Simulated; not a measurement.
# TiAu (Pm-3m): a soft mode frozen in

Wanted: the energy along a soft mode of TiAu (Pm-3m) and the structure at the end.

Calculated with an electronic-structure code; DFT PBEsol, scalar-relativistic, plane waves, PAW; PAW set soft_1.

### 1. Starting point

It takes space group Pm-3m (No. 221, cubic). The conventional cell has a = 3.222 Å, b = 3.222 Å, c = 3.222 Å, α = 90.00°, β = 90.00°, γ = 90.00°. Ti has 8 Au at 2.79 Å nearest. Au has 8 Ti at 2.79 Å nearest. Farther neighbours are not listed.

Coordinates:

```cif
data_structure
_symmetry_space_group_name_H-M 'Pm-3m'
_symmetry_Int_Tables_number 221
_cell_length_a 3.2222
_cell_length_b 3.2222
_cell_length_c 3.2222
_cell_angle_alpha 90.000
_cell_angle_beta 90.000
_cell_angle_gamma 90.000
_cell_volume 33.45
loop_
_atom_site_label
_atom_site_type_symbol
_atom_site_symmetry_multiplicity
_atom_site_Wyckoff_symbol
_atom_site_fract_x
_atom_site_fract_y
_atom_site_fract_z
_atom_site_occupancy
Ti1 Ti 1 b 0.50000 0.50000 0.50000 1
Au1 Au 1 a 0.00000 0.00000 0.00000 1
```

### 2. Response at finite wavevector

The cell comes from relaxations at this level that are not shown. Stability and thermal properties need the whole zone. Linear response on a 4×4×4 q mesh gives force constants as far as a supercell of that size would.

input.yaml

```yaml
crystal:
  lattice:
    - [3.2221917161, 0.0, 0.0]
    - [0.0, 3.2221917161, 0.0]
    - [0.0, 0.0, 3.2221917161]
  atoms:
    - { symbol: Ti, position: [0.5, 0.5, 0.5], spin: 0.53 }
    - { symbol: Au, position: [0.0, 0.0, 0.0] }
kpoints:
  mp_grid: { grid: [16, 16, 16] }
hamiltonian:
  xc: pbesol
  pseudopotentials: { kind: paw, paw: { folder: soft_1 }, xc_functional: pbe }
scf:
  occupations: { method: gaussian, width: 0.15 }
output:
  eigenvalues: true
  populations: true
magnetization:
  spin_polarized: true
phonons:
  method: dfpt
  qmesh: [4, 4, 4]
  temperatures: { t_max: 1000, t_step: 50 }
  qpath:
    path:
      - [[0.0, 0.0, 0.0], [0.0, 0.5, 0.0], [0.5, 0.5, 0.0], [0.0, 0.0, 0.0], [0.5, 0.5, 0.5], [0.0, 0.5, 0.0]]
      - [[0.5, 0.5, 0.5], [0.5, 0.5, 0.0]]
    npoints: 10
```

The run is started by

```bash
> dft run input.yaml --threads 4 --pin off --max-ram 10240MiB --backend cpu --events-out ev --progress --plain --runs-dir out
```

Numbers of over 12 decimals in the logs are rounded to 6 here.

The log of the run:

```text
Engine: dft, x86_64-unknown-linux-gnu
Pseudopotentials: kind: paw
Pseudopotential: Ti, paw, valence charge 12, recommended cutoff 420 eV (normal), soft_1/Ti.paw
Pseudopotential: Au, paw, valence charge 19, recommended cutoff 420 eV (normal), soft_1/Au.paw
Functional definition: PBEsol
  exchange = pbesol_x
  correlation = pbesol_c
Crystal: 2 atoms, lattice volume = 33.454 Å³
Basis set: ecut = 420 eV, 619 PW (Γ), exchange–correlation on 48×48×48 points (8 copies of the dense FFT grid, shifted against one another)
Bands: 20, of which v1, the nominal top of the filled ones, is band 16 counted from 1 (15 counted from 0)
Symmetry: 48 space group operations
Space group: Pm-3m (ITA 221), of the structure as read, at distance tolerance 3.2e-5 Å
Magnetic group: BNS 221.92 (UNI 1594), of the structure as read, at distance tolerance 3.2e-5 Å
k-points: 165 of 4096
Non-local potential: Ti, projectors of the file, l = 0: 3, l = 1: 2, l = 2: 3, l = 3: 1
Non-local potential: Au, projectors of the file, l = 0: 3, l = 1: 2, l = 2: 2, l = 3: 1
PAW form: soft (Blöchl's): semilocal exchange-correlation on the pseudo side does not see the compensation charge
PAW frozen core: Ti, regenerated for the run's functional, and the local potential with it (the file was generated under x = pbe(κ = 0.804, μ = 0.219515), c = pbe(β = 0.066725))
PAW frozen core: Au, regenerated for the run's functional, and the local potential with it (the file was generated under x = pbe(κ = 0.804, μ = 0.219515), c = pbe(β = 0.066725))
PAW one-centre angular grid: Ti, 590 points (default); XC on 64 Gauss nodes
PAW one-centre angular grid: Au, 590 points (default); XC on 64 Gauss nodes
Initial density: superposition of atomic densities (chi_scale 0.1, normalization cell, long waves kept (reshape's long-wave potential 0.00 eV rms))
Starting moments: Σ|m| = 0.53 μB on 1 of 2 sites
Initial wavefunctions: pseudopotential atomic-orbital guess
Functional: x = pbesol(κ = 0.804, μ = 0.123457), c = pbesol(β = 0.046)
SCF 1 converged in 14 iterations: F = -15483.447733 eV  dr2 = 4.74e-12
  greatest PAW one-centre occupation: 1.000 electrons in one spin orbital (limit 2), on the Au atom at site 1 (counted from 0), in its partial waves of l = 0
a single point of the input's cell can leave the moments in the input for a lower state (scf.lower_state_search): this run first made a single point of its cell. This run's own SCFs start from the density of the state that the single point found, with the moments in the input. The single point stayed on the moments in the input.
Initial density: read from a saved state, or passed on in memory by an earlier SCF of this step, an earlier step, the calling program or the single point that the run made first
Stability of the state it starts from, as read at its close in the collinear treatment: not read negative (Ritz values of 1 − χ₀K, real part plus size of imaginary part, from 0.30 to 0.39, by its mixing steps under the symmetry group of the SCF that read it); its run was given moments
Starting moments: Σ|m| = 0.53 μB on 1 of 2 sites; this step starts from the density that it was given
iter 1 solved again at ethr=2.87e-9 eV; its pass at ethr=3.10e-3 eV (dr2=8.91e-7 eV) is discarded
SCF iter   1: F=—  HF=-15483.447732 eV  |F-HF|=—  |Δ(HF+E_count)|=         —  Δρ=2.12e-7 (↑2.12e-7 ↓1.99e-7)  dr2=5.49e-12  dr2_m=1.06e-11  M=0.667 μB ∫|m|=0.669 μB  β_m=0.65  ethr=2.87e-9  ⟨swp⟩=3.8  Hψ=47235  notcnv=0
eigensolver tolerance schedule: the retry pair's looser diagonalisation over-reported the residual by 162318.65 of it (diagonalisation noise at 0.18 of the residual, at the tolerance the schedule requests for it); recorded, not acted on — ethr = c·dr2/N_el stays at c = 1.0e-1
preconditioner: auto → none  [metal: Δε(μ)=0.005 eV  Ē_g=6.106 eV  σ=0.150 eV  W_gap=0.02  n_scr=6 (ndim 8)  ℏωp=24.9 eV  f_vac=0.000  D(μ)=2.94/eV (n_scr^D=32)]
SCF iter   2: F=—  HF=-15483.447733 eV  |F-HF|=—  |Δ(HF+E_count)|=   5.30e-8  Δρ=1.47e-7 (↑1.43e-7 ↓1.47e-7)  dr2=7.53e-12  dr2_m=4.35e-12  M=0.667 μB ∫|m|=0.669 μB  β_m=0.54  ethr=1.00e-12  ⟨swp⟩=2.6  Hψ=12277  notcnv=0
SCF iter   3: F=-15483.447733 eV  HF=-15483.447733 eV  |F-HF|=5.46e-12  |Δ(HF+E_count)|=    0.00e0  Δρ=8.14e-8 (↑4.76e-8 ↓8.14e-8)  dr2=4.01e-12  dr2_m=8.30e-13  M=0.667 μB ∫|m|=0.669 μB  ethr=1.00e-12  ⟨swp⟩=4.0  Hψ=26781  notcnv=0
SCF 2 converged in 3 iterations: F = -15483.447733 eV  dr2 = 4.01e-12
iter 1 solved again at ethr=4.93e-9 eV; its pass at ethr=3.10e-3 eV (dr2=1.53e-6 eV) is discarded
SCF iter   1: F=—  HF=-15483.447733 eV  |F-HF|=—  |Δ(HF+E_count)|=         —  Δρ=1.35e-7 (↑1.25e-7 ↓1.35e-7)  dr2=1.65e-11  dr2_m=1.02e-12  M=0.667 μB ∫|m|=0.669 μB  β_m=0.30  ethr=4.93e-9  ⟨swp⟩=3.3  Hψ=45650  notcnv=0
eigensolver tolerance schedule: the retry pair's looser diagonalisation over-reported the residual by 92645.61 of it (diagonalisation noise at 0.17 of the residual, at the tolerance the schedule requests for it); recorded, not acted on — ethr = c·dr2/N_el stays at c = 1.0e-1
SCF iter   2: F=—  HF=-15483.447733 eV  |F-HF|=—  |Δ(HF+E_count)|=   9.38e-9  Δρ=1.26e-7 (↑1.26e-7 ↓8.48e-8)  dr2=1.34e-11  dr2_m=9.95e-13  M=0.667 μB ∫|m|=0.669 μB  β_m=0.24  ethr=1.00e-12  ⟨swp⟩=2.8  Hψ=13036  notcnv=0
SCF iter   3: F=-15483.447733 eV  HF=-15483.447733 eV  |F-HF|=3.64e-12  |Δ(HF+E_count)|=  1.82e-12  Δρ=6.07e-8 (↑6.00e-8 ↓6.07e-8)  dr2=8.11e-13  dr2_m=7.65e-13  M=0.667 μB ∫|m|=0.669 μB  ethr=1.00e-12  ⟨swp⟩=1.3  Hψ=14787  notcnv=0
SCF 3 converged in 3 iterations: F = -15483.447733 eV  dr2 = 8.11e-13
phonons: the bands overlap, so this run is a metal and interpolates without the dipole-dipole term. If the crystal is really an insulator or semiconductor, its LO-TO splitting is missing
NSCF: frozen V_eff on 165 k-points
WARN: eigensolver did not converge in 2 slots of this pass, the one above among them; of largest residual over every band (σ=↑ k=164): 1 band(s) unlocked (lowest unlocked band 19, counted from 0; max residual 9.15e-6 eV among the unlocked bands, 9.15e-6 eV over every band); of lowest unlocked band (σ=↑ k=164): band 19
NSCF: frozen V_eff on 405 k-points
DFPT response loops at q = (0, 0, 0) (fractional): preconditioner auto → Kerker (q_TF=auto, 2.694 Å⁻¹) (partly filled bands, converged f_vac=0.000); β = 1.00, the filter's whole step (`scf.mixing.beta` (0.30) is not read by the response loops under this deck's `scf.mixing.preconditioner`; to damp them name `kerker` or `kerker_dos`, under which they read `scf.mixing.beta`, and type it under 1.00, their step now; both keys bind the ground state too); Broyden in place of MSR1
NSCF: frozen V_eff on 2592 k-points
DFPT response loops at q = (0, 0, 0.25) (fractional): mixed as the last ones told, above
NSCF: frozen V_eff on 1458 k-points
DFPT response loops at q = (0, 0, -0.5) (fractional): mixed as the last ones told, above
NSCF: frozen V_eff on 4608 k-points
DFPT response loops at q = (0, 0.25, 0.25) (fractional): mixed as the last ones told, above
NSCF: frozen V_eff on 2592 k-points
DFPT response loops at q = (0, 0.25, -0.5) (fractional): mixed as the last ones told, above
NSCF: frozen V_eff on 1458 k-points
DFPT response loops at q = (0, -0.5, -0.5) (fractional): mixed as the last ones told, above
NSCF: frozen V_eff on 4352 k-points
DFPT response loops at q = (0.25, 0.25, 0.25) (fractional): mixed as the last ones told, above
NSCF: frozen V_eff on 4608 k-points
DFPT response loops at q = (0.25, 0.25, -0.5) (fractional): mixed as the last ones told, above
NSCF: frozen V_eff on 2592 k-points
DFPT response loops at q = (0.25, -0.5, -0.5) (fractional): mixed as the last ones told, above
NSCF: frozen V_eff on 810 k-points
DFPT response loops at q = (-0.5, -0.5, -0.5) (fractional): mixed as the last ones told, above
SCF converged after 3 iterations
Magnetization: 0.6675 μB (15.8337 up, 15.1663 down)
Absolute magnetization: 0.6687 μB (∫|ρ↑−ρ↓|, with the PAW one-centre terms)
Spin contamination: 0.0043 ħ² per cell (⟨S²⟩ above its minimum at these occupations)
Per-site moments (μB) at R_I (Å): [(0.478628, 1.151081), (0.057815, 1.151081)]
Free energy (F): -15483.447733 eV
Harris-Foulkes:  -15483.447733 eV  (|F-HF|=5.46e-12)
Internal energy: -15483.414677 eV  (E = F + TS)
E sigma→0 (E₀):  -15483.431205 eV
Entropy (-TS):   -0.033055 eV (-16.528 meV/atom)
Fermi energy:    17.746605 eV
--- Per-component energies (eV) ---
  E_band       = -387.770645
  E_kinetic    = 857.019348
  E_local      = -2664.153947  (includes V_loc(G=0)·N_el)
  E_nonlocal   = 160.312967
  E_hartree    = 1117.348699
  E_xc         = -330.371099
  E_vxc        = -407.402124  (∫ρ·V_xc dr)
  E_paw        = -10605.324413  (= ΣΔE_a)
  E_vpaw       = -568.245705  (= ΣTr[D̂ρ^β])
  E_aug_tail   = 0.001491  (compensation charges beyond the density's cutoff)
  E_ewald      = -4018.696635
  E_core_change = 0.448912  (= ΣΔE_core)
  E_smearing   = -0.033055  (= −TS)
  E_closure    = -0.000000  (closes the sum)
  Σ components = -15483.447733   (vs F -15483.447733, Δ=0.00e0)
--- Band table (eV; the first three rows and the last of 330) ---
  k-point 0 ↑: bands = [... 12 lower, 13.3122, 13.3122, 17.8020, 17.8020, 19.6662, 19.6662, 19.6662, 24.5060]
  k-point 1 ↑: bands = [... 12 lower, 13.2963, 13.3234, 17.7614, 17.8143, 19.5572, 19.5572, 19.6452, 24.1297]
  k-point 2 ↑: bands = [... 12 lower, 13.2512, 13.3555, 17.6447, 17.8385, 19.2810, 19.2810, 19.5853, 23.2300]
  k-point 164 ↓: bands = [... 12 lower, 14.4951, 15.8773, 15.8773, 15.8773, 20.2309, 20.4108, 20.4108, 25.5831]
--- Phonons (Γ-DFPT): 2 representative perturbations + reference (Σ response iterations 6) ---
  ASR residual: 5.234e-5 → 0.000e0 eV/Å²; symmetrization residual: 5.441e-7 eV/Å²
  ASR residual per site (eV/Å²): 2.19e-5 5.23e-5
  Γ frequencies (cm⁻¹): 0.00 0.00 0.00 140.04 140.04 140.04
--- Phonons (arbitrary-q DFPT): 10 irreducible q on the 4×4×4 mesh ---
  q = [0.0000, 0.0000, 0.0000] (star 1, of the zone-centre solve; hermiticity 3.92e-7, symmetrization 1.02e-11): -0.00 0.00 0.00 140.04 140.04 140.04
  q = [0.0000, 0.0000, 0.2500] (star 6, 4 solved perturbations in 4032 linear systems a pass and spin channel, the states on 1296 of 4096 k-point pairs; hermiticity 1.75e-6, symmetrization 1.21e-12): 44.64 44.64 58.50 157.92 157.92 186.36
  q = [0.0000, 0.0000, -0.5000] (star 3, 4 solved perturbations in 2268 linear systems a pass and spin channel, the states on 729 of 4096 k-point pairs; hermiticity 1.25e-13, symmetrization 2.54e-13): 50.97 51.65 51.65 183.43 183.43 224.35
  q = [0.0000, 0.2500, 0.2500] (star 12, 4 solved perturbations in 7056 linear systems a pass and spin channel, the states on 2304 of 4096 k-point pairs; hermiticity 2.88e-6, symmetrization 3.67e-13): -45.63 45.67 54.25 158.54 191.44 203.58
  q = [0.0000, 0.2500, -0.5000] (star 12, 6 solved perturbations on 1296 of 4096 k-point pairs; hermiticity 1.14e-6, symmetrization 4.93e-14): -67.36 -19.43 42.17 165.03 205.13 220.61
  q = [0.0000, -0.5000, -0.5000] (star 3, 4 solved perturbations in 2268 linear systems a pass and spin channel, the states on 729 of 4096 k-point pairs; hermiticity 3.58e-7, symmetrization 2.09e-12): -80.84 -80.84 30.06 144.29 220.00 220.00
  q = [0.2500, 0.2500, 0.2500] (star 8, 2 solved perturbations on 2176 of 4096 k-point pairs; hermiticity 2.99e-7, symmetrization 1.94e-12): -27.00 32.52 32.52 194.19 194.19 195.82
  q = [0.2500, 0.2500, -0.5000] (star 12, 4 solved perturbations in 7056 linear systems a pass and spin channel, the states on 2304 of 4096 k-point pairs; hermiticity 1.38e-6, symmetrization 7.78e-13): -69.25 -35.10 59.65 190.73 199.95 215.99
  q = [0.2500, -0.5000, -0.5000] (star 6, 4 solved perturbations in 4032 linear systems a pass and spin channel, the states on 1296 of 4096 k-point pairs; hermiticity 1.31e-6, symmetrization 1.15e-12): -52.21 -52.21 49.25 175.94 211.85 211.85
  q = [-0.5000, -0.5000, -0.5000] (star 1, 2 solved perturbations on 405 of 4096 k-point pairs; hermiticity 5.49e-13, symmetrization 2.97e-12): 43.33 43.33 43.33 205.69 205.69 205.69
  sum rule: each row above includes the acoustic sum rule's correction from the zone centre's row sums; it moved no ω² by more than (0.35 cm⁻¹)²
  mesh force constants: q→R imaginary residual 4.48e-18; ASR residual 5.234e-5 → 0.000e0 eV/Å²; symmetrization residual 7.105e-15 eV/Å²
  interpolated dispersion: 62 rows × 6 modes
  density of states and harmonic sums: on the 20×20×20 q-mesh, interpolated from the force constants of a 4×4×4 supercell (no non-analytic term)
  largest difference from the sums on the solved wave vectors: F 3.16e-2 eV, S 3.72e-5 and C_V 6.15e-6 eV/K
  zero-point energy: 0.040255 eV/cell   skipped modes (ω ≤ 0): 355, of them read as no rigid motion or as one in doubt: 352 (1.326e0 modes/cell left out, lowest -80.84 cm⁻¹)   left out of the sums: 2.21e-1 of the cell's modes: C_V's classical limit lies that fraction below 3 k_B per atom; for a crystal, a wire or a layer, F and S can be off by more, and a phonons.interpolated_qmesh denser along its periods is the remedy for the sampling
--- Löwdin populations: 2 sites ---
  site symbol       q [e]    m [muB]
     0     Ti     11.8533     0.6080
     1     Au     18.7186     0.0294
  spilling = 0.013810 (of n_electrons = 31.000000)
```

The job ended after 32 min (4 threads of Intel Xeon Platinum 8259CL at 2.50GHz (Skylake/Cascade Lake), shared host; peak memory 6.5 GiB).

The column dr2 measures how far the density is from self-consistency, as an energy; F and HF (Harris–Foulkes) agree once it is small.

Numbers from this step:

* magnetization: 0.6675 μB
* absolute magnetization: 0.6687 μB
* site moments: 0.4786, 0.05782 μB
* volume per atom: 16.73 Å³
* gap on the k-mesh: 0 eV
* sum-rule residual before enforcement: 5.23e-5 eV/Å²
* lowest frequency on the path: -80.84 cm⁻¹
* point group: m-3m
* highest frequency on the path or at a solved wavevector: 224.4 cm⁻¹
* highest optical mode at the zone centre (no LO-TO term): 140.0 cm⁻¹
* lowest optical zone-centre mode: 140.0 cm⁻¹
* lowest mode on the q mesh (acoustic modes at Γ apart): -80.84 cm⁻¹

Frequencies (cm⁻¹) solved at each irreducible wavevector; negative means imaginary. Frequencies by wavevector, by row:

| q in reciprocal lattice units | star | mode 1 | mode 2 | mode 3 | mode 4 | mode 5 | mode 6 |
| --- | --- | --- | --- | --- | --- | --- | --- |
| 0 0 0 | 1 | 0 | 0 | 0 | 140 | 140 | 140 |
| 0 0 0.25 | 6 | 44.6 | 44.6 | 58.5 | 157.9 | 157.9 | 186.4 |
| 0 0 -0.5 | 3 | 51 | 51.6 | 51.6 | 183.4 | 183.4 | 224.3 |
| 0 0.25 0.25 | 12 | -45.6 | 45.7 | 54.2 | 158.5 | 191.4 | 203.6 |
| 0 0.25 -0.5 | 12 | -67.4 | -19.4 | 42.2 | 165 | 205.1 | 220.6 |
| 0 -0.5 -0.5 | 3 | -80.8 | -80.8 | 30.1 | 144.3 | 220 | 220 |
| 0.25 0.25 0.25 | 8 | -27 | 32.5 | 32.5 | 194.2 | 194.2 | 195.8 |
| 0.25 0.25 -0.5 | 12 | -69.2 | -35.1 | 59.6 | 190.7 | 199.9 | 216 |
| 0.25 -0.5 -0.5 | 6 | -52.2 | -52.2 | 49.2 | 175.9 | 211.8 | 211.8 |
| -0.5 -0.5 -0.5 | 1 | 43.3 | 43.3 | 43.3 | 205.7 | 205.7 | 205.7 |

Interpolated from a 4×4×4 q mesh. The phonon branches at the labelled points (cm⁻¹):

| point | branch 1 | branch 2 | branch 3 | branch 4 | branch 5 | branch 6 |
| --- | --- | --- | --- | --- | --- | --- |
| Γ | 0 | 0 | 0 | 140 | 140 | 140 |
| halfway | 45 | 45 | 58 | 158 | 158 | 186 |
| X | 51 | 52 | 52 | 183 | 183 | 224 |
| halfway | -67 | -19 | 42 | 165 | 205 | 221 |
| M | -81 | -81 | 30 | 144 | 220 | 220 |
| halfway | -46 | 46 | 54 | 158 | 191 | 204 |
| Γ | 0 | 0 | 0 | 140 | 140 | 140 |
| halfway | -27 | 32 | 32 | 194 | 194 | 196 |
| R | 43 | 43 | 43 | 206 | 206 | 206 |
| halfway | -69 | -35 | 60 | 191 | 200 | 216 |
| X | 51 | 52 | 52 | 183 | 183 | 224 |
| jump to R | 43 | 43 | 43 | 206 | 206 | 206 |
| halfway | -52 | -52 | 49 | 176 | 212 | 212 |
| M | -81 | -81 | 30 | 144 | 220 | 220 |

The phonon branches as a text plot (rows in cm⁻¹):

```
    218 |      **************                      *******   ****
    205 |    **    **     ****           ************     ***
    193 |   *     *          **        *****      ******   *
    180 |      ****           *      ***               ***  **
    167 |    **    *           *     **
    154 | ***       ***  ********   *                         **
    142 |***           **       ****                            *
    129 |
    116 |
    104 |
     91 |
     78 |
     65 |    *                **    ***             ***
     53 |   *******          *  *                ***   *** ***
     40 | ***    *****   *******   *   * ********      ** *   **
     27 | **       *  ***  **   **   ****    *   *              *
     15 |*                       * **                 *
      2 |                        **              *
    -11 |                       *                          *
    -24 |                      *        *         *  *
    -36 |         *           *             *     ***  *    *
    -49 |           *     *  *           ***                 *
    -62 |          * *   * **                      *  *
    -74 |           *******                         **        ***
         Γ      X      M          Γ            R        X|R     M
```

Symmetry leaves 10 wavevectors to solve. The lowest mode among them, the acoustic zeros apart, lies at q = (0, -0.5, -0.5) and is imaginary, 80.8i cm⁻¹, so the energy falls along it.

### 3. The mode frozen in, largest atomic shift 0 Å

The mode followed lies at q = (0, -0.5, -0.5) with frequency 80.8i cm⁻¹ and is 2-fold degenerate, the softest among the wavevectors solved. At small amplitude the distorted cell has space group no. 65 by a symmetry search on the positions. The undistorted cell that holds it gives the zero of energy on the same k mesh.

System of this step: TiAu. It takes space group Pm-3m (No. 221, cubic). Conventional cell: a = 3.222 Å, b = 3.222 Å, c = 3.222 Å, α = 90.00°, β = 90.00°, γ = 90.00°. Ti has 8 Au at 2.79 Å nearest. Nearest to Au lie 8 Ti at 2.79 Å. Farther neighbours are not listed.

input.yaml, the sections that differ from step 2:

```yaml
crystal:
  lattice:
    - [-3.2221917161, 0.0, 0.0]
    - [0.0, -3.2221917161, -3.2221917161]
    - [0.0, -3.2221917161, 3.2221917161]
  atoms:
    - { symbol: Ti, position: [0.5, 0.0, 0.5], spin: 0.53 }
    - { symbol: Ti, position: [0.5, 0.5, 0.0], spin: 0.53 }
    - { symbol: Au, position: [0.0, 0.5, 0.5] }
    - { symbol: Au, position: [0.0, 1.0, 0.0] }
kpoints:
  mp_grid: { grid: [14, 10, 10] }
output:
  forces: true
  stress: true
  eigenvalues: true
  populations: true
# hamiltonian, scf, magnetization: as in step 2
# phonons: removed
```

The log of the run:

```text
[...]
Crystal: 4 atoms, lattice volume = 66.909 Å³
Basis set: ecut = 420 eV, 1275 PW (Γ), exchange–correlation on 48×64×64 points (8 copies of the dense FFT grid, shifted against one another)
Bands: 38, of which v1, the nominal top of the filled ones, is band 31 counted from 1 (30 counted from 0)
Symmetry: 32 space group operations
[...]
k-point 167 ↓: bands = [... 27 lower, 15.7487, 17.4944, 17.4944, 17.4952, 17.4952, 18.8153, 18.8153, 19.9673, ... 3 higher]
--- Löwdin populations: 4 sites ---
  site symbol       q [e]    m [muB]
     0     Ti     11.8530     0.6220
     1     Ti     11.8530     0.6220
     2     Au     18.7181     0.0317
     3     Au     18.7181     0.0317
  spilling = 0.013834 (of n_electrons = 62.000000)
[key lines of the parts left out:]
SCF converged after 12 iterations
Magnetization: 1.3678 μB (31.6839 up, 30.3161 down)
Free energy (F): -30966.895346 eV
Fermi energy:    17.750012 eV
P = ⅓ Tr σ = -0.0022 GPa (-0.022 kbar)
```

It took 33 s on 4 threads; peak memory 0.91 GiB; 2 min of CPU time.

Numbers from this step:

```
magnetization                    : 1.368 μB
absolute magnetization           : 1.370 μB
site moments                     : 0.4886, 0.4886, 0.06078, 0.06078 μB
pressure                         : -0.002223 GPa
energy from the undistorted cell : 0 meV/atom
```

The cell carries a net spin moment of 1.37 μB and an absolute one of 1.37 μB.

(Continued in part 2 of 3.)

[Logs are printed without paths, hosts, clocks, repeated set-up lines and the standing remarks that a program may print on its own settings, such as how far it seeks lower states.]

[Hosts, paths, dates, database ids (printed as entryN), source tags and the programs' standing remarks are cut or masked in the printed files.]
